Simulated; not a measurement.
# RbZnCl3 (model structure): what the settings do to the optical spectrum, part 2 of 2

Aim: to see which settings the spectrum of RbZnCl3 (model structure) depends on, and what each costs. The structure is a model built here, which may or may not match a known phase. It was built so: All F replaced by Cl and K replaced by Rb in the Pm-3m structure of KZnF3.

DFT, PBE, plane-wave PAW, default files, scalar-relativistic, independent-particle optical response without local fields.

So far, electronic dielectric constant ε∞, mean over x, y and z (by symmetry where fewer were run): step 3 (spectrum) 3.89.

## (6) Static response, r2SCAN

A static field by perturbation theory: the induced potential is included, and the Born charges come with it.

This step: DFT, r2SCAN, plane-wave PAW, default files, scalar-relativistic, static field response by perturbation theory with local fields.

Contents of input.yaml:

```yaml
crystal:
  lattice:
    - [5.0087695717, 0.0, 0.0]
    - [0.0, 5.0087695717, 0.0]
    - [0.0, 0.0, 5.0087695717]
  atoms:
    - { symbol: Rb, position: [0.0, 0.0, 0.0] }
    - { symbol: Zn, position: [0.5, 0.5, 0.5] }
    - { symbol: Cl, position: [0.5, 0.0, 0.5] }
    - { symbol: Cl, position: [0.0, 0.5, 0.5] }
    - { symbol: Cl, position: [0.5, 0.5, 0.0] }
kpoints:
  mp_grid: { grid: [5, 5, 5] }
scf:
  occupations: { method: fixed }
hamiltonian:
  xc: r2scan
  pseudopotentials: { kind: paw }
dielectric: {}
```

Command:

```
> dft run input.yaml --threads 2 --pin off --max-ram 5120MiB --backend cpu --events-out ev --progress --plain --runs-dir out
```

Numbers of over 12 decimals in the logs are rounded to 6 here.

What it wrote:

```text
[...]
Crystal: 5 atoms, lattice volume = 125.659 Å³
Basis set: ecut = 500 eV, 3191 PW (Γ), exchange–correlation on 160×160×160 points (64 copies of the dense FFT grid, shifted against one another)
Bands: 26, of which v1, the nominal top of the filled ones, is band 21 counted from 1 (20 counted from 0)
[...]
k-points: 18 of 125 (irreducible under 8 space group operations, time reversal used)
[...]
SCF 1 converged in 9 iterations: F = -9862.773536 eV  dr2 = 3.18e-11
[...]
DFPT response loops at Γ: preconditioner auto → Resta (q_TF=auto, 2.273 Å⁻¹)  ε∞=5.3 (no band partly filled); β = 1.00, the filter's whole step (`scf.mixing.beta` (0.50) is not read by the response loops at its default; to damp them type it under 1.00, their step now; it binds the ground state too); Broyden in place of MSR1
[...]
Bands: 22, of which v1, the nominal top of the filled ones, is band 21 counted from 1 (20 counted from 0)
k-points: 10 of 216
[...]
SCF 1 converged in 4 iterations: F = -9862.748536 eV  dr2 = 7.79e-9
DFPT response loops at Γ: preconditioner auto → none (the input reference at scf.mixing.eps_inf says where Resta's filter doesn't serve); β = 0.50; Broyden in place of MSR1
SCF converged after 9 iterations
Free energy (F): -9862.773536 eV
[...]
Fermi energy:    2.427765 eV
[...]
ε∞ (high-frequency dielectric tensor):
[...]
solved inside a basis spanned on kpoints, on 6×6×6 k-points, its susceptibility summed on 10×10×10: ε∞ is read to err by 1.0e-2, Z* by 1.3e-2 e (field_mesh: kpoints solves on kpoints); Z* is corrected for what the basis lacks
```

It took 34 s on 2 threads of AMD EPYC 9R45, shared host; peak memory 1.4 GiB.

This step gave:

| Quantity | Value |
| --- | --- |
| electronic dielectric constant ε∞, mean over x, y and z (by symmetry where fewer were run) | 3.294 |

ε∞ with local fields:

```
3.29 0.00 0.00
0.00 3.29 0.00
0.00 0.00 3.29
```

Diagonal elements. Born, by row:

| atom | Z*xx (e) | Z*yy (e) | Z*zz (e) |
| --- | --- | --- | --- |
| Rb1 | 1.257 | 1.257 | 1.257 |
| Zn2 | 2.846 | 2.846 | 2.846 |
| Cl3 | -0.842 | -2.419 | -0.842 |
| Cl4 | -2.419 | -0.842 | -0.842 |
| Cl5 | -0.842 | -0.842 | -2.419 |

The ε∞ with local fields is isotropic, 3.29.

## (7) Norm-conserving files

Against step 3, at the same geometry, the potentials and the cutoff change.

Another family of potentials for the same physics.

This step: DFT, PBE, plane waves, norm-conserving files, scalar-relativistic, independent-particle optical response without local fields.

input.yaml: that of step 6 with these lines changed.

```diff
@@ -16,4 +16,10 @@
 hamiltonian:
-  xc: r2scan
-  pseudopotentials: { kind: paw }
-dielectric: {}
+  xc: pbe
+  pseudopotentials: { kind: nc }
+output:
+  optics:
+    e_range: [0, 20]
+    de: 0.05
+    sigma: 0.2
+    nscf_kmesh: { grid: [6, 6, 6] }
+    bands: auto
```

The cutoff isn't typed and follows the default for these files.

What it wrote:

```text
[...]
Crystal: 5 atoms, lattice volume = 125.659 Å³
Basis set: ecut = 1142.878222 eV, 11067 PW (Γ)
Bands: 30, of which v1, the nominal top of the filled ones, is band 25 counted from 1 (24 counted from 0)
[...]
k-points: 10 of 125
[...]
SCF 1 converged in 8 iterations: F = -7767.971453 eV  dr2 = 9.73e-9
[...]
SCF converged after 8 iterations
Free energy (F): -7767.971453 eV
[...]
Fermi energy:    3.333083 eV
[...]
(head of the table of spectra)
# eps_inf(xx yy zz) = 3.897912 3.897912 3.897912
# eps_inf_bands = all
# eps_inf_summed_bands(xx yy zz) = 3.877174 3.877174 3.877174
# eps_inf_completed(xx yy zz) = 3.897912 3.897912 3.897912
# k_sum = mesh_cells
# eps2_relative_error = 0.0004
# eps_inf_relative_error = 0.0038
# f_sum_n_eff(xx yy zz) = 31.045384 31.045384 31.045384 of n_electrons = 50.000000
# f_sum_n_eff_momentum_only(xx yy zz) = 39.903757 39.903757 39.903757
# n_bands = 115
# n_bands_set_by = photon_energy
# valid_up_to_ev = 40.616805
# evaluated_top_ev = 168.950000
# band_completion = completed
# lanczos_steps = 10
# wanted_up_to_ev = 30.450125
# change_inside_cells = 0.0001 (estimated)
```

The job ended after 44 s (2 threads; peak memory 2 GiB; 87 s of CPU time).

Numbers from this step:

- electronic dielectric constant ε∞, mean over x, y and z (by symmetry where fewer were run): 3.898
- absorption onset, first axis (α over 10⁴ cm⁻¹, or the direct gap if that lies higher): 1.837 eV
- main peak of Im epsilon, first axis: 9.328 eV
- photocurrent from vertical transitions in a film 500 nm thick on a perfect mirror (two passes), AM1.5G, no front reflection, all carriers collected: 17.79 mA/cm²
- least direct gap on the mesh: 1.808 eV
- bands summed: 115
- spectra valid up to: 40.62 eV
- program's estimate of the k-sum error in Im epsilon: 0.04 %
- electrons in the f-sum: 31.05

The Im ε has structure finer than the step of the table below, so its rows give means over 1 eV, whole bins alone (the curve runs from 0 to 20 eV). Peaks (eV: height): base run 5.5: 2.81, 9.3: 4.88, 11.9: 3.65, 17.4: 2.12; norm-conserving files 5.6: 2.79, 9.3: 4.89, 11.9: 3.68, 17.4: 2.16.

The runs together. Table of Im ε by photon energy; means over each step:

| photon energy (eV) | base run | norm-conserving files |
| --- | --- | --- |
| 1 | 2.0e-4 | 2.0e-4 |
| 2 | 0.389 | 0.386 |
| 3 | 0.732 | 0.726 |
| 4 | 0.885 | 0.873 |
| 5 | 2.19 | 2.16 |
| 6 | 2.47 | 2.48 |
| 7 | 2.44 | 2.43 |
| 8 | 3.49 | 3.51 |
| 9 | 4.37 | 4.38 |
| 10 | 3.41 | 3.44 |
| 11 | 2.61 | 2.64 |
| 12 | 3.19 | 3.21 |
| 13 | 1.93 | 1.95 |
| 14 | 1.36 | 1.38 |
| 15 | 1.35 | 1.37 |
| 16 | 1.70 | 1.72 |
| 17 | 2.01 | 2.03 |
| 18 | 1.70 | 1.74 |
| 19 | 1.12 | 1.14 |

ε∞ goes from 3.89 to 3.90, the least direct gap stays at 1.81 eV, the onset hardly moves (1.834 to 1.837 eV) and the main peak hardly moves (9.325 to 9.328 eV), at 2.4 times the base run's time.

## (8) The ladder

Missteps, static runs and runs along another axis are left out of this table.

Times are for 2 threads of AMD EPYC 9R45, shared host. Results by setting:

| no. | run | least direct gap on the mesh (eV) | electronic dielectric constant ε∞, mean over x, y and z (by symmetry where fewer were run) | time | memory (GiB) |
| --- | --- | --- | --- | --- | --- |
| 1 | spectrum | 1.806 | 3.887 | 19 s | 0.98 |
| 2 | sum at the mesh points, shifted, 5×5×5 (k not converged) | 2.447 | 3.885 | 3.8 s | 0.46 |
| 3 | spin-orbit coupling | 1.758 | 3.889 | 2.4 min | 2.0 |
| 4 | norm-conserving files | 1.808 | 3.898 | 44 s | 2.0 |

## (9) What came out

| Quantity | Value |
| --- | --- |
| electronic dielectric constant ε∞, mean over x, y and z (by symmetry where fewer were run) (independent particles) | 3.89 |
| absorption onset, first axis (α over 10⁴ cm⁻¹, or the direct gap if that lies higher) | 1.83 eV |
| main peak of Im epsilon, first axis | 9.32 eV |
| photocurrent from vertical transitions in a film 500 nm thick on a perfect mirror (two passes), AM1.5G, no front reflection, all carriers collected | 17.8 mA/cm² |
| electronic dielectric constant ε∞, mean over x, y and z (by symmetry where fewer were run) (static response, r2SCAN) | 3.29 |

ε∞ changes by under 1 % in “norm-conserving files”, “sum at the mesh points, shifted, 5×5×5” and “spin-orbit coupling”. The absorption coefficient passes 10⁴ cm⁻¹ at 1.83 eV, inside the visible range. Across the runs of step 8 the least direct gap on the mesh runs from 1.76 eV (spin-orbit coupling) to 2.45 eV (sum at the mesh points, shifted, 5×5×5 (k not converged)), while the wall time spans a factor of 38. In the base spectrum excitons and phonon-assisted transitions are missing, and so are local fields; PBE gaps are as a rule too small, which pulls the onset down and ε∞ up. In the base run ε includes the program's bounded estimate of what the bands above those summed add.

[Logs are printed without paths, hosts, clocks, repeated set-up lines and the standing remarks that a program may print on its own settings, such as how far it seeks lower states.]

[Hosts, paths, dates, database ids (printed as entryN), source tags and the programs' standing remarks are cut or masked in the printed files.]
